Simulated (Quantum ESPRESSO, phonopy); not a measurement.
# Volume dependence of the transverse optical mode of NaI: power law against soft-mode law

Each volume in a quasi-harmonic calculation costs a phonon run, so I want a law that carries a frequency from a few volumes to the next. For rocksalt NaI I have the zone-centre optical mode at five volumes, with a sixth, 1.05 V₀, held back as a test. What Grüneisen parameter does a power law give, what does a soft-mode law give, and which comes closer at the sixth volume?

With two atoms in the cell there is only one optical triplet at the zone centre. The macroscopic field is left out, so its frequency is the transverse one, and there is no second optical mode to confuse it with.

| quantity | symbol | value | unit | origin |
| --- | --- | --- | --- | --- |
| withheld volume over V₀ | $v^*$ | 1.05 | – | setting of the series |
| frequency at V₀ | $\omega_0$ | 131.70 | cm⁻¹ | computed [1] |
| frequency at 0.97 V₀ (first fitted row) | $\omega_a$ | 141.99 | cm⁻¹ | computed [1] |
| frequency at 1.03 V₀ (last fitted row) | $\omega_b$ | 121.82 | cm⁻¹ | computed [1] |

[1] Computed: Quantum ESPRESSO runs, post-processed by phonopy 4.10.0, DFT LDA, scalar-relativistic, plane waves, GBRV ultrasoft pseudopotentials.

## Constant γ

The mode Grüneisen parameter is defined by

$$\gamma=-\frac{d\ln\omega}{d\ln V}.$$

My first approximation is that γ does not change with volume. Integrating from V₀ then gives

$$\int_{\omega_0}^{\omega}d\ln\omega'=-\gamma\int_{V_0}^{V}d\ln V',\qquad \omega=\omega_0\left(\frac{V}{V_0}\right)^{-\gamma}.$$

With $X=100\ln(V/V_0)$ and $Y=100\ln(\omega/\omega_0)$ this is a straight line of slope −γ. I leave its intercept free, because the row at V₀ deserves no more weight than the others.

Setting the derivatives of $\sum(Y_i-a-bX_i)^2$ with respect to $a$ and $b$ to zero gives $a=\bar Y-b\bar X$ and $b=S_{xy}/S_{xx}$, where the sums run over products of deviations from the means.

Fitted rows; u = X less its mean, w = Y less its mean; the sums of the last two columns are S_xx and S_xy (computed: Quantum ESPRESSO runs, post-processed by phonopy 4.10.0, DFT LDA, scalar-relativistic, plane waves, GBRV ultrasoft pseudopotentials):

| V/V₀ | ω (cm⁻¹) | P (GPa) | X | Y | u | w | u² | u·w |
| --- | --- | --- | --- | --- | --- | --- | --- | --- |
| 0.97 | 141.99 | 0.68 | −3.046 | 7.523 | −3.0236 | 7.5920 | 9.142 | −22.955 |
| 0.985 | 136.78 | 0.33 | −1.511 | 3.785 | −1.4886 | 3.8540 | 2.216 | −5.737 |
| 1 | 131.70 | 0.00 | 0.000 | 0.000 | 0.0224 | 0.0690 | 0.001 | 0.002 |
| 1.015 | 126.72 | −0.30 | 1.489 | −3.855 | 1.5114 | −3.7860 | 2.284 | −5.722 |
| 1.03 | 121.82 | −0.58 | 2.956 | −7.798 | 2.9784 | −7.7290 | 8.871 | −23.020 |
| sum |  |  | −0.112 | −0.345 |  |  | 22.514 | −57.432 |
| mean |  |  | −0.0224 | −0.0690 |  |  |  |  |

$$b=\frac{-57.432}{22.514}=-2.551,\qquad \gamma=-b=2.55$$

$$a=-0.0690-(-2.551)(-0.0224)=-0.1261$$

Residuals of the line, Y less (intercept + slope × X) (arithmetic):

| X | Y | line | residual |
| --- | --- | --- | --- |
| −3.046 | 7.523 | 7.6442 | −0.1212 |
| −1.511 | 3.785 | 3.7285 | 0.0565 |
| 0.000 | 0.000 | −0.1261 | 0.1261 |
| 1.489 | −3.855 | −3.9245 | 0.0695 |
| 2.956 | −7.798 | −7.6669 | −0.1311 |

Squaring the five residuals, adding them, dividing by 5 − 2 = 3 and taking the root gives the scatter, $s=0.14$. The residuals are not random: both ends lie below the line and the three middle rows above it. So ln ω bends downwards, and γ grows with volume.

At the withheld volume,

$$X^*=100\ln 1.05=4.879,$$

$$\omega^*_{\rm pow}=131.70\,\exp\left(\frac{-0.1261-2.551\times4.879}{100}\right)=131.70\,e^{-0.1257}=116.14\ \text{cm}^{-1}.$$

For the error of this prediction I add three independent variances: $s^2$ for the new row, $s^2/n$ for the mean, and $s^2/S_{xx}$ for the slope, multiplied by the squared distance from the centre of the data:

$$\sigma_{\rm pred}=0.14\sqrt{1+\frac15+\frac{4.901^2}{22.514}}=0.14\sqrt{1+0.2+1.067}=0.21.$$

Since Y is a hundred times a logarithm, this is 0.21 % of ω. It treats the scatter as random, so it makes no allowance for the bend.

## Force constant linear in volume

The rival starts from $\omega^2=k/\mu$, with μ the reduced mass. I take $k$ as a short-range term less a long-range term $L$. The approximations are that the short-range term falls linearly with $v=V/V_0$ and that $L$ stays fixed:

$$\omega^2=\frac{S_0-L}{\mu}-\frac{S_1}{\mu}(v-1).$$

At $v=1$ the first term is $\omega_0^2$, and the definition of γ gives $\gamma_0=S_1/(2\mu\omega_0^2)$. Hence

$$\omega^2=\omega_0^2\left[1-2\gamma_0(v-1)\right],\qquad v_c=1+\frac{1}{2\gamma_0},$$

where $v_c$ is the volume of zero frequency. This is Cochran's form. I draw the line through the first and last fitted rows:

$$c=\frac{121.82^2-141.99^2}{1.03-0.97}=\frac{-5321}{0.06}=-88680\ \text{cm}^{-2}$$

$$\omega^*_{\rm soft}=\sqrt{121.82^2-88680\times0.02}=\sqrt{121.82^2-1774}=114.31\ \text{cm}^{-1}$$

$$v_c=1.03+\frac{121.82^2}{88680}=1.20$$

Thus $\gamma_0=1/[2(1.20-1)]=2.5$, practically the power-law value. The zero at 1.20 V₀ is too far out to be a forecast; it measures how fast the force constant falls.

The laws part at second order. Differentiating the soft-mode form gives

$$\gamma(v)=\frac{\gamma_0v}{1-2\gamma_0(v-1)},\qquad \left.\frac{d\gamma}{d\ln V}\right|_{V_0}=\gamma_0(1+2\gamma_0),$$

which is about 15 here, against zero for the power law.

The fitted rows already show that this is too much. For equal steps of volume the frequency falls by about 5.2, 5.1, 5.0 and 4.9 cm⁻¹, so ω is convex in volume. Because $(\omega^2)''=2\omega'^2+2\omega\omega''$, ω² is convex too. A straight line carried past the last row should therefore come out too low, just as the power law should come out too high.

## Pressure coefficient

With $B_0=-dP/d\ln V$, the chain rule gives $d\omega/dP=\gamma\omega_0/B_0$. I take the bulk modulus from the rows on either side of V₀:

$$B_0=\frac{0.33+0.30}{\ln(1.015/0.985)}=21.0\ \text{GPa}$$

$$\frac{d\omega}{dP}=\frac{2.55\times131.70}{21.0}=16.0\ \text{cm}^{-1}/\text{GPa}$$

The pressures are rounded to 0.01 GPa, which leaves a doubt of one or two per cent in both results.

| step | symbol | value | unit |
| --- | --- | --- | --- |
| slope, −γ | $-\gamma$ | −2.551 | – |
| intercept | $a$ | −0.1261 | – |
| scatter about the line | $s$ | 0.14 | – |
| Grüneisen parameter of the power law | $\gamma$ | 2.55 | – |
| X at the withheld volume | $X^*$ | 4.879 | – |
| predicted frequency, power law | $\omega^*_{\rm pow}$ | 116.14 | cm⁻¹ |
| standard error of Y at the withheld row, which is the error of ω in per cent | $\sigma_{\rm pred}$ | 0.21 | – |
| slope of ω² in V/V₀ between the first and last fitted rows | $c$ | −88680 | cm⁻² |
| predicted frequency, soft-mode law | $\omega^*_{\rm soft}$ | 114.31 | cm⁻¹ |
| volume over V₀ at which that law would reach zero | $v_c$ | 1.20 | – |
| bulk modulus from the pressures at 0.985 and 1.015 V₀ | $B_0$ | 21.0 | GPa |
| pressure coefficient at V₀ | $d\omega/dP$ | 16.0 | cm⁻¹/GPa |

## The withheld volume

| quantity | model | reference value | unit | model less reference |
| --- | --- | --- | --- | --- |
| frequency at 1.05 V₀, power law | 116.14 | 115.47 (a) | cm⁻¹ | +0.67 (+0.6 %) |
| the same, soft-mode law | 114.31 | 115.47 (a) | cm⁻¹ | −1.2 (−1.0 %) |

(a) Full calculation of the withheld volume, by Quantum ESPRESSO runs, post-processed by phonopy 4.10.0, DFT LDA, scalar-relativistic, plane waves, GBRV ultrasoft pseudopotentials.

The power law wins. It is 0.67 cm⁻¹ too high, while the soft-mode law is 1.2 cm⁻¹ too low. Drawing the soft-mode line through only two rows did not handicap it: a least-squares line through convex data passes below the end rows and would have predicted a still lower frequency.

The reference is a phonon calculation at the same LDA level as the fitted rows, so the misses belong to the laws. The power law's miss is nearly three times its standard error, with the sign shown by the residuals: γ is not constant. The computed value lies a little over a third of the way from the power-law prediction to the soft-mode one, which, as a share of the soft-mode law's 15, puts the real dγ/d ln V roughly between 5 and 6. A quadratic term in the fit of Y would lower the power-law prediction, towards the computed value.

For the soft-mode law I can argue which assumption makes the prediction too low. With fixed ionic charges, the dipole field makes the long-range term vary as 1/V. Subtracted from the force constant, it contributes $-C/V$, whose second derivative, $-2C/V^3$, is negative. That would bend ω² the wrong way, so in this picture the convexity comes from the short-range repulsion, which flattens as the ions move apart.

For NaI, then, I would use the power law within a few per cent of V₀ and add the quadratic term beyond that. Neither law should be trusted near 1.20 V₀.

## Next calculation

I would next repeat the series with a functional that binds less strongly, such as PBEsol. LDA usually makes the cells of alkali halides several per cent too small in volume, and each per cent raises this frequency by about 2.5 %. The larger equilibrium cell should lower ω₀ and, since γ grows with volume, raise γ. Adding zero-point motion and thermal expansion would enlarge the cell further and, through the volume, push both in the same directions.

Measured cost of this study's runs, whether or not they are used above (Quantum ESPRESSO's pw.x, LDA, NaI, 2 atoms, k-mesh 6×6×6, cutoff 45 Ry), all on 8 MPI ranks of Arm Neoverse N1, shared host:

| run | runs | wall time |
| --- | --- | --- |
| cell relaxation | 1 | 23 s |
| SCF | 6 | 4.1 to 4.6 s each |

[Starting structures of one or more of these runs were taken from the Crystallography Open Database.]

[This study's Quantum ESPRESSO runs used version 7.5.]
